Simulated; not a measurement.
# Collinear magnetic orders of MnGa

A self-consistent run ends on one state, which hangs on the start. Several orders of MnGa are therefore started and their energies compared.

Main program and level: unnamed code; LDA; plane-wave spin-polarised DFT, collinear, default PAW files, self-consistent single point.

In doubt: warnings of the run leave room for a lower electronic state (step 3), so energies may not be the lowest and differences between runs may mislead.

## 1. Set-up

It takes space group P-6m2 (No. 187, hexagonal). Conventional cell: a = 2.747 Å, b = 2.747 Å, c = 4.119 Å, α = 90.00°, β = 90.00°, γ = 120.00°. Nearest to Mn lie 6 Ga at 2.60 Å and 6 Mn at 2.75 Å. Nearest to Ga lie 6 Mn at 2.60 Å and 6 Ga at 2.75 Å. Farther neighbours are not listed.

## 2. Order 1, typed as ferro +

The first start has every moment pointing the same way.

File input.yaml:

```yaml
crystal:
  lattice:
    - [2.7474042958, 0.0, 0.0]
    - [-1.3737021479, 2.3793219146, 0.0]
    - [0.0, 0.0, 4.118838]
  atoms:
    - { symbol: Mn, position: [0.0, 0.0, 0.0], spin: 3.5 }
    - { symbol: Ga, position: [0.33333333, 0.66666667, 0.5] }
magnetization:
  spin_polarized: true
kpoints:
  mp_grid: { grid: [16, 16, 10] }
hamiltonian:
  xc: lda
scf:
  occupations: { method: fermi_dirac, width: 0.1 }
checkpoint:
  write: ground.run
  compress: false
  write_wavefunctions: false
  write_every: 100000
output:
  write_density: true
  write_potential: true
  elf: true
  volumetric_format: npy
```

Run with:

```console
dft run input.yaml --threads 2 --pin off --max-ram 5120MiB --backend cpu --events-out ev --progress --plain --runs-dir out
```

Numbers of over 12 decimals in the logs are rounded to 6 here.

The log of the run:

```text
Engine: dft, aarch64-unknown-linux-gnu
Pseudopotentials: kind: paw
Pseudopotential: Mn, paw, valence charge 15, recommended cutoff 420 eV (normal), Mn.paw
Pseudopotential: Ga, paw, valence charge 13, recommended cutoff 420 eV (normal), Ga.paw
Functional definition: SPW92
  exchange = slater_x
  correlation = pw_c
Crystal: 2 atoms, lattice volume = 26.925 Å³
Basis set: ecut = 420 eV, 523 PW (Γ)
Bands: 20, of which v1, the nominal top of the filled ones, is band 14 counted from 1 (13 counted from 0)
Symmetry: 12 space group operations
Space group: P-6m2 (ITA 187), of the structure as read, at distance tolerance 3.0e-5 Å
Magnetic group: BNS 187.209 (UNI 1439), of the structure as read, at distance tolerance 3.0e-5 Å
k-points: 180 of 2560 (time reversal used)
Non-local potential: Mn, projectors of the file, l = 0: 3, l = 1: 2, l = 2: 3, l = 3: 1
Non-local potential: Ga, projectors of the file, l = 0: 2, l = 1: 2, l = 2: 3, l = 3: 1
PAW form: soft (Blöchl's): semilocal exchange-correlation on the pseudo side does not see the compensation charge
PAW frozen core: Mn, regenerated for the run's functional, and the local potential with it (the file was generated under x = pbe(κ = 0.804, μ = 0.219515), c = pbe(β = 0.066725))
PAW frozen core: Ga, regenerated for the run's functional, and the local potential with it (the file was generated under x = pbe(κ = 0.804, μ = 0.219515), c = pbe(β = 0.066725))
PAW one-centre angular grid: Mn, 590 points (default); XC on 64 Gauss nodes
PAW one-centre angular grid: Ga, 590 points (default); XC on 64 Gauss nodes
Initial density: superposition of atomic densities (chi_scale 0.1, normalization cell)
Starting moments: Σ|m| = 3.5 μB on 1 of 2 sites
Initial wavefunctions: pseudopotential atomic-orbital guess
Functional: x = slater, c = lda
SCF iter   1: F=—  HF=-7548.691325 eV  |F-HF|=—  |Δ(HF+E_count)|=         —  Δρ=1.42e-1 (↑1.42e-1 ↓8.05e-2)  dr2=1.33e0  dr2_m=2.90e0  M=1.697 μB ∫|m|=1.865 μB  β_m=0.30  ethr=3.10e-3  ⟨swp⟩=4.4  Hψ=28591  notcnv=0
Mixer restart at iter 1: flushing history
preconditioner: auto → none  [metal: Δε(μ)=0.009 eV  Ē_g=13.768 eV  σ=0.100 eV  W_gap=0.02  n_scr=8 (ndim 8)  ℏωp=32.0 eV  f_vac=0.000  D(μ)=1.39/eV (n_scr^D=22)  sad-step TF]
SCF iter   2: F=—  HF=-7547.797228 eV  |F-HF|=—  |Δ(HF+E_count)|=   8.94e-1  Δρ=5.75e-2 (↑5.75e-2 ↓5.52e-2)  dr2=4.18e-1  dr2_m=7.30e-1  M=1.940 μB ∫|m|=2.142 μB  β_m=0.42  ethr=3.10e-3  ⟨swp⟩=2.4  Hψ=12692  notcnv=0  defer=29
SCF iter   3: F=—  HF=-7548.264423 eV  |F-HF|=—  |Δ(HF+E_count)|=   4.67e-1  Δρ=5.84e-2 (↑5.84e-2 ↓2.19e-2)  dr2=4.16e-1  dr2_m=3.80e-1  M=1.764 μB ∫|m|=1.968 μB  β_m=0.38  ethr=1.49e-3  ⟨swp⟩=3.5  Hψ=14657  notcnv=0  defer=29
SCF iter   4: F=—  HF=-7548.145704 eV  |F-HF|=—  |Δ(HF+E_count)|=   1.19e-1  Δρ=9.98e-3 (↑3.68e-3 ↓9.98e-3)  dr2=1.70e-2  dr2_m=9.18e-3  M=1.884 μB ∫|m|=2.112 μB  β_m=0.44  ethr=1.49e-3  ⟨swp⟩=2.0  Hψ=11920  notcnv=0  defer=23
SCF iter   5: F=—  HF=-7548.201269 eV  |F-HF|=—  |Δ(HF+E_count)|=   5.56e-2  Δρ=3.53e-3 (↑9.03e-4 ↓3.53e-3)  dr2=2.99e-3  dr2_m=8.49e-4  M=1.825 μB ∫|m|=2.054 μB  β_m=0.67  ethr=6.06e-5  ⟨swp⟩=2.6  Hψ=14014  notcnv=0  defer=23
SCF iter   6: F=—  HF=-7548.207367 eV  |F-HF|=—  |Δ(HF+E_count)|=   6.10e-3  Δρ=1.09e-3 (↑1.09e-3 ↓6.62e-4)  dr2=3.13e-4  dr2_m=1.14e-4  M=1.781 μB ∫|m|=2.006 μB  β_m=0.68  ethr=1.07e-5  ⟨swp⟩=2.4  Hψ=14197  notcnv=0  defer=25
SCF iter   7: F=—  HF=-7548.207463 eV  |F-HF|=—  |Δ(HF+E_count)|=   9.68e-5  Δρ=1.18e-3 (↑1.18e-3 ↓1.51e-4)  dr2=3.12e-4  dr2_m=1.02e-4  M=1.777 μB ∫|m|=2.000 μB  β_m=0.82  ethr=1.12e-6  ⟨swp⟩=2.1  Hψ=10152  notcnv=0  defer=25
SCF iter   8: F=—  HF=-7548.207556 eV  |F-HF|=—  |Δ(HF+E_count)|=   9.28e-5  Δρ=2.49e-4 (↑2.49e-4 ↓2.66e-5)  dr2=1.94e-5  dr2_m=3.77e-6  M=1.781 μB ∫|m|=2.004 μB  β_m=0.91  ethr=1.11e-6  ⟨swp⟩=2.0  Hψ=8318  notcnv=0  defer=25
SCF iter   9: F=—  HF=-7548.207563 eV  |F-HF|=—  |Δ(HF+E_count)|=   6.73e-6  Δρ=1.47e-5 (↑1.15e-5 ↓1.47e-5)  dr2=1.24e-7  dr2_m=7.69e-9  M=1.782 μB ∫|m|=2.005 μB  β_m=0.87  ethr=6.93e-8  ⟨swp⟩=2.0  Hψ=8744  notcnv=0  defer=25
SCF iter  10: F=—  HF=-7548.207563 eV  |F-HF|=—  |Δ(HF+E_count)|=   3.60e-8  Δρ=2.50e-5 (↑2.50e-5 ↓8.35e-6)  dr2=3.23e-7  dr2_m=1.76e-8  M=1.782 μB ∫|m|=2.005 μB  β_m=0.87  ethr=4.42e-10  ⟨swp⟩=2.0  Hψ=12055  notcnv=0  defer=25
SCF iter  11: F=—  HF=-7548.207563 eV  |F-HF|=—  |Δ(HF+E_count)|=   4.09e-8  Δρ=3.98e-6 (↑3.98e-6 ↓7.00e-7)  dr2=2.95e-9  dr2_m=1.01e-9  M=1.782 μB ∫|m|=2.005 μB  β_m=0.77  ethr=4.42e-10  ⟨swp⟩=2.0  Hψ=11618  notcnv=0  defer=25
SCF iter  12: F=-7548.207563 eV  HF=-7548.207563 eV  |F-HF|=4.11e-9  |Δ(HF+E_count)|=  5.15e-10  Δρ=2.40e-6 (↑2.40e-6 ↓1.34e-6)  dr2=4.45e-9  dr2_m=7.58e-11  M=1.782 μB ∫|m|=2.005 μB  ethr=1.06e-11  ⟨swp⟩=1.6  Hψ=20132  notcnv=0
SCF 1 converged in 12 iterations: F = -7548.207563 eV  dr2 = 4.45e-9
  greatest PAW one-centre occupation: 1.001 electrons in one spin orbital (limit 2), on the Mn atom at site 0 (counted from 0), in its partial waves of l = 1
SCF converged after 12 iterations
Magnetization: 1.7821 μB (14.8911 up, 13.1089 down)
Absolute magnetization: 1.9981 μB (∫|ρ↑−ρ↓|, with the PAW one-centre terms)
Spin contamination: 0.0443 ħ² per cell (⟨S²⟩ above its minimum at these occupations)
Per-site moments (μB) at R_I (Å): [(1.835902, 1.072284), (-0.060033, 1.072284)]
Free energy (F): -7548.207563 eV
Harris-Foulkes:  -7548.207563 eV  (|F-HF|=4.11e-9)
Internal energy: -7548.154652 eV  (E = F + TS)
E sigma→0 (E₀):  -7548.181107 eV
Entropy (-TS):   -0.052911 eV (-26.456 meV/atom)
Fermi energy:    14.691696 eV
--- Per-component energies (eV) ---
  E_band       = -204.901367
  E_kinetic    = 423.546415
  E_local      = -3370.544848  (includes V_loc(G=0)·N_el)
  E_nonlocal   = 671.113484
  E_hartree    = 1493.637941
  E_xc         = -183.269281
  E_vxc        = -205.855646  (∫ρ·V_xc dr)
  E_paw        = -3153.803880  (= ΣΔE_a)
  E_vpaw       = -710.433500  (= ΣTr[D̂ρ^β])
  E_aug_tail   = -0.000148  (compensation charges beyond the density's cutoff)
  E_ewald      = -3430.946769
  E_core_change = 2.112433  (= ΣΔE_core)
  E_smearing   = -0.052911  (= −TS)
  E_closure    = 0.000000  (closes the sum)
  Σ components = -7548.207563   (vs F -7548.207563, Δ=0.00e0)
--- Band table (eV; the first three rows and the last of 360) ---
  k-point 0 ↑: bands = [... 10 lower, 11.3582, 12.5732, 13.3794, 13.3794, 14.1734, 14.1734, 17.9585, 28.5400, ... 2 higher]
  k-point 1 ↑: bands = [... 10 lower, 10.9532, 12.5826, 13.3838, 13.3838, 14.1684, 14.1684, 18.5201, 28.5681, ... 2 higher]
  k-point 2 ↑: bands = [... 10 lower, 10.0459, 12.5937, 13.3956, 13.3956, 14.1550, 14.1550, 19.9203, 28.6375, ... 2 higher]
  k-point 179 ↓: bands = [... 10 lower, 12.2941, 13.0273, 13.8774, 14.0226, 15.2314, 17.8158, 18.1146, 18.8296, ... 2 higher]
```

Wall time 17 s (2 threads of Arm Neoverse V1, shared host); peak memory 0.5 GiB.

Site moment by atom:

```tsv
atom	site moment (μB)
Mn1	1.84
Ga2	-0.06
```

The run ends ferromagnetic, with moments up to 1.84 μB.

Spin density in the ac plane at fractional y = 0.667, with atoms of Ga within 0.2 Å of it.

Values in e/Å³, 20 rows by 14 columns, each cell a mean:
```
 0.07  0.03  0.01  0.00 -0.01 -0.01 -0.01  0.00  0.02  0.05  0.08  0.12  0.13  0.11
 0.06  0.03  0.01  0.00 -0.01 -0.01 -0.01  0.00  0.02  0.05  0.08  0.11  0.12  0.10
 0.05  0.02  0.01 -0.01 -0.01 -0.01 -0.01  0.00  0.01  0.03  0.06  0.07  0.08  0.07
 0.02  0.01  0.00 -0.01 -0.02 -0.02 -0.01 -0.01  0.00  0.02  0.03  0.04  0.04  0.04
 0.01  0.00 -0.01 -0.01 -0.02 -0.02 -0.02 -0.01  0.00  0.01  0.01  0.02  0.02  0.02
 0.00 -0.01 -0.01 -0.02 -0.02 -0.02 -0.02 -0.01 -0.01  0.00  0.00  0.01  0.01  0.00
-0.01 -0.01 -0.01 -0.01 -0.01 -0.01 -0.01 -0.01 -0.01 -0.01  0.00  0.00  0.00  0.00
-0.01 -0.01 -0.01 -0.01  0.00  0.00  0.00 -0.01 -0.01 -0.01 -0.01 -0.01 -0.01 -0.01
-0.01 -0.01 -0.01  0.00  0.03  0.03  0.01 -0.01 -0.01 -0.01 -0.01 -0.01 -0.01 -0.01
-0.01 -0.01 -0.01  0.01  0.04  0.05  0.02 -0.01 -0.01 -0.01 -0.01 -0.01 -0.01 -0.01
-0.01 -0.01 -0.01  0.00  0.03  0.03  0.01 -0.01 -0.01 -0.01 -0.01 -0.01 -0.01 -0.01
-0.01 -0.01 -0.01 -0.01  0.00  0.00  0.00 -0.01 -0.01 -0.01 -0.01 -0.01 -0.01 -0.01
-0.01 -0.01 -0.01 -0.01 -0.01 -0.01 -0.01 -0.01 -0.01 -0.01  0.00  0.00  0.00  0.00
 0.00 -0.01 -0.01 -0.02 -0.02 -0.02 -0.02 -0.01 -0.01  0.00  0.00  0.00  0.01  0.00
 0.01  0.00 -0.01 -0.02 -0.02 -0.02 -0.02 -0.01  0.00  0.01  0.01  0.02  0.02  0.02
 0.02  0.01  0.00 -0.01 -0.02 -0.02 -0.01 -0.01  0.00  0.02  0.03  0.04  0.04  0.04
 0.04  0.02  0.00 -0.01 -0.01 -0.01 -0.01  0.00  0.01  0.03  0.05  0.07  0.08  0.07
 0.06  0.03  0.01  0.00 -0.01 -0.01 -0.01  0.00  0.02  0.04  0.08  0.11  0.12  0.10
 0.07  0.03  0.01  0.00 -0.01 -0.01 -0.01  0.00  0.02  0.05  0.08  0.12  0.13  0.11
 0.06  0.03  0.01  0.00 -0.01 -0.01  0.00  0.00  0.02  0.05  0.08  0.11  0.12  0.10
```
Columns run along a (2.7 Å), rows up along c (4.1 Å). Atoms in or near the plane, at fractional coordinates: Ga at (0.33, 0.50).

Valence density in the ac plane at fractional y = 0.667, with atoms of Ga within 0.2 Å of it. It is the smooth field of the valence electrons, not physical close to the nuclei.

Values in e/Å³, 20 rows by 14 columns, each cell a mean:
```
 1  0  0  0  0  0  0  0  0  0  1  1  1  1
 0  0  0  0  0  0  0  0  0  0  0  1  1  1
 0  0  0  0  0  0  0  0  0  0  0  0  0  0
 0  0  0  0  0  0  0  0  0  0  0  0  0  0
 0  0  0  0  0  0  0  0  0  0  0  0  0  0
 0  0  0  1  1  1  1  0  0  0  0  0  0  0
 0  0  1  1  2  2  1  1  1  0  0  0  0  0
 0  1  1  4  8  9  5  2  1  0  0  0  0  0
 0  1  3 10 24 27 14  4  1  1  0  0  0  0
 0  1  3 14 36 41 21  6  1  1  0  0  0  0
 0  1  3 10 25 29 15  4  1  1  0  0  0  0
 0  1  1  4  9 10  6  2  1  0  0  0  0  0
 0  0  1  1  2  2  2  1  1  0  0  0  0  0
 0  0  0  1  1  1  1  0  0  0  0  0  0  0
 0  0  0  0  0  0  0  0  0  0  0  0  0  0
 0  0  0  0  0  0  0  0  0  0  0  0  0  0
 0  0  0  0  0  0  0  0  0  0  0  0  0  0
 0  0  0  0  0  0  0  0  0  0  0  1  1  1
 1  0  0  0  0  0  0  0  0  0  1  1  1  1
 1  0  0  0  0  0  0  0  0  0  1  1  1  1
```
Columns run along a (2.7 Å), rows up along c (4.1 Å). Atoms in or near the plane, at fractional coordinates: Ga at (0.33, 0.50).

ELF in the ac plane at fractional y = 0.667, with atoms of Ga within 0.2 Å of it. It is the smooth field of the valence electrons, not physical close to the nuclei.

Values, 20 rows by 14 columns, each cell a mean:
```
0.19 0.19 0.23 0.32 0.38 0.39 0.36 0.26 0.18 0.17 0.20 0.24 0.25 0.23
0.17 0.20 0.27 0.36 0.43 0.45 0.40 0.31 0.21 0.16 0.17 0.19 0.19 0.18
0.18 0.24 0.34 0.43 0.48 0.49 0.46 0.38 0.27 0.19 0.16 0.15 0.15 0.16
0.25 0.33 0.42 0.47 0.50 0.50 0.48 0.45 0.37 0.27 0.20 0.17 0.17 0.19
0.33 0.39 0.41 0.40 0.39 0.39 0.40 0.41 0.40 0.35 0.29 0.24 0.24 0.27
0.36 0.35 0.34 0.32 0.31 0.31 0.31 0.33 0.35 0.36 0.35 0.31 0.31 0.34
0.32 0.30 0.28 0.24 0.19 0.18 0.22 0.27 0.30 0.31 0.34 0.34 0.34 0.34
0.28 0.27 0.21 0.12 0.07 0.07 0.10 0.18 0.26 0.28 0.30 0.33 0.34 0.32
0.27 0.24 0.14 0.05 0.07 0.09 0.04 0.10 0.21 0.26 0.27 0.32 0.33 0.29
0.27 0.22 0.12 0.02 0.14 0.20 0.02 0.09 0.19 0.26 0.26 0.31 0.32 0.28
0.27 0.24 0.14 0.04 0.07 0.10 0.03 0.10 0.21 0.26 0.27 0.32 0.33 0.29
0.28 0.27 0.21 0.12 0.07 0.07 0.09 0.17 0.26 0.28 0.30 0.33 0.34 0.31
0.32 0.30 0.28 0.23 0.19 0.18 0.21 0.26 0.30 0.31 0.34 0.34 0.34 0.34
0.36 0.35 0.33 0.32 0.30 0.30 0.31 0.33 0.34 0.36 0.35 0.32 0.31 0.34
0.33 0.39 0.40 0.40 0.39 0.38 0.40 0.41 0.40 0.36 0.29 0.25 0.24 0.27
0.25 0.33 0.42 0.47 0.49 0.50 0.48 0.44 0.37 0.27 0.20 0.17 0.17 0.19
0.18 0.25 0.34 0.44 0.49 0.49 0.47 0.38 0.28 0.19 0.16 0.15 0.15 0.16
0.17 0.20 0.27 0.37 0.44 0.45 0.40 0.31 0.21 0.16 0.16 0.18 0.19 0.18
0.19 0.19 0.24 0.32 0.38 0.39 0.36 0.26 0.18 0.17 0.20 0.24 0.25 0.23
0.21 0.19 0.23 0.31 0.38 0.40 0.34 0.25 0.18 0.18 0.22 0.27 0.28 0.25
```
Columns run along a (2.7 Å), rows up along c (4.1 Å). Atoms in or near the plane, at fractional coordinates: Ga at (0.33, 0.50).

## 3. Run 2 (antiferro q=(0,1/2,1/2) +−)

Wavevectors q are in fractions of the reciprocal vectors of the first cell as typed.

Opposed moments come next.

The cell is doubled to 4 atoms to hold this order.

input.yaml, the sections that differ from step 2:

```yaml
crystal:
  lattice:
    - [2.7474042958, 0.0, 0.0]
    - [-2.7474042958, 4.7586438292, 0.0]
    - [-1.3737021479, 2.3793219146, 4.118838]
  atoms:
    - { symbol: Mn, position: [0.0, 0.0, 0.0], spin: 3.5 }
    - { symbol: Mn, position: [0.0, 0.5, 0.0], spin: -3.5 }
    - { symbol: Ga, position: [0.33333333, 0.083333335, 0.5] }
    - { symbol: Ga, position: [0.33333333, 0.583333335, 0.5] }
kpoints:
  mp_grid: { grid: [18, 9, 18] }
# magnetization, hamiltonian, scf, checkpoint: as in step 2
# output: removed
```

The log of the run:

```text
[...]
Crystal: 4 atoms, lattice volume = 53.849 Å³
Basis set: ecut = 420 eV, 1031 PW (Γ)
Bands: 38, of which v1, the nominal top of the filled ones, is band 28 counted from 1 (27 counted from 0)
Symmetry: 4 space group operations
[...]
k-points: 455 of 2916 (time reversal used)
[...]
Starting moments: Σ|m| = 7 μB on 2 of 4 sites
Starting magnetic order: antiferromagnet; a translation exchanges its spin sublattices: spin-degenerate at every k-point
[...]
SCF iter   1: F=—  HF=-15097.449702 eV  |F-HF|=—  |Δ(HF+E_count)|=         —  Δρ=1.23e-1 (↑1.23e-1 ↓1.23e-1)  dr2=2.54e0  dr2_m=6.74e0  M=0.000 μB ∫|m|=3.473 μB  β_m=0.30  ethr=3.10e-3  ⟨swp⟩=4.7  Hψ=57551  notcnv=0  defer=225
[...]
spin=Collinear: Kerker preconditioning applied to the charge; magnetization (m = ρ↑ − ρ↓) channel mixes plain (no charge-response kernel on spin).
SCF iter   2: F=—  HF=-15095.536473 eV  |F-HF|=—  |Δ(HF+E_count)|=    1.91e0  Δρ=5.99e-2 (↑5.99e-2 ↓5.99e-2)  dr2=7.77e-1  dr2_m=1.66e0  M=0.000 μB ∫|m|=4.113 μB  β_m=0.43  ethr=3.10e-3  ⟨swp⟩=3.1  Hψ=31434  notcnv=0  defer=649
[...]
SCF iter  13: F=-15096.317504 eV  HF=-15096.317504 eV  |F-HF|=2.08e-9  |Δ(HF+E_count)|=   2.61e-9  Δρ=1.02e-6 (↑1.02e-6 ↓1.02e-6)  dr2=2.22e-9  dr2_m=2.99e-11  M=0.000 μB ∫|m|=3.948 μB  ethr=3.74e-11  ⟨swp⟩=1.3  Hψ=44485  notcnv=0
SCF 1 converged in 13 iterations: F = -15096.317504 eV  dr2 = 2.22e-9
[...]
Starting moments: Σ|m| = 7 μB on 2 of 4 sites; this step starts from the density that it was given
[...]
the translation (0, 0.5, 0) carries every atom to within crystal.symmetry.tolerance of an atom of its element with the starting moment reversed, but both spin channels are solved: the run starts from a saved state that isn't shown to keep it, or this solve from the single point that its walk made first
iter 1 solved again at ethr=3.96e-12 eV; its pass at ethr=1.79e-6 eV (dr2=2.22e-9 eV) is discarded
[...]
SCF iter   2: F=-15096.317504 eV  HF=-15096.317504 eV  |F-HF|=7.41e-8  |Δ(HF+E_count)|=   9.97e-9  Δρ=5.73e-6 (↑5.73e-6 ↓5.73e-6)  dr2=7.70e-8  dr2_m=3.82e-10  M=-0.000 μB ∫|m|=3.948 μB  ethr=3.96e-12  ⟨swp⟩=1.4  Hψ=136652  notcnv=0
SCF 2 converged in 2 iterations: F = -15096.317504 eV  dr2 = 7.70e-8
WARN: an SCF from ferromagnetic starting moments (-3.50, -3.50, 0.00, 0.00 Bohr magnetons, atom by atom) was not made, by what the run has read of turns of its moments that order reads lower: the deck asks for what bars it, or types moments that do (magnetization.spin_polarized, in the input reference, names some of the keys), or the run goes by scf.lower_state_search: light, the default, which as a rule tries one only behind a close that has lost an order of both signs, or on which an open d or half-filled 4f shell of a PAW file has lost a moment that was set nearer to Hund's than to what is left; [rest of the remark cut]
SCF converged after 13 iterations
Magnetization: 0.0000 μB (28.0000 up, 28.0000 down)
Absolute magnetization: 3.9496 μB (∫|ρ↑−ρ↓|, with the PAW one-centre terms)
[...]
Per-site moments (μB) at R_I (Å): [(1.833503, 1.072284), (-1.833503, 1.072284), (1.767716327442842e-16, 1.072284), (-1.1446165989250704e-16, 1.072284)]
Free energy (F): -15096.317504 eV
[...]
Internal energy: -15096.162155 eV  (E = F + TS)
E sigma→0 (E₀):  -15096.239829 eV
Entropy (-TS):   -0.155349 eV (-38.837 meV/atom)
Fermi energy:    14.749667 eV
[...]
```

Elapsed: 2.5 min, on 2 threads; peak memory 1.6 GiB.

Site moment by atom:

```tsv
atom	site moment (μB)
Mn1	1.83
Mn2	-1.83
Ga3	0.00
Ga4	0.00
```

The run ends antiferromagnetic, with moments up to 1.83 μB, 24.4 meV an atom above the first run in free energy.

(Part 1 of 2 ends here.)

[Logs and program files are shortened in this print: banners, set-up blocks, solver, clock and traceback lines can be left out without a mark of their own.]

[Logs are printed without paths, hosts, clocks, repeated set-up lines and the standing remarks that a program may print on its own settings, such as how far it seeks lower states.]

[Hosts, paths, dates, database ids (printed as entryN), source tags and the programs' standing remarks are cut or masked in the printed files.]

[Where a cell is said to come from a database of computed structures, the database is the Materials Project.]
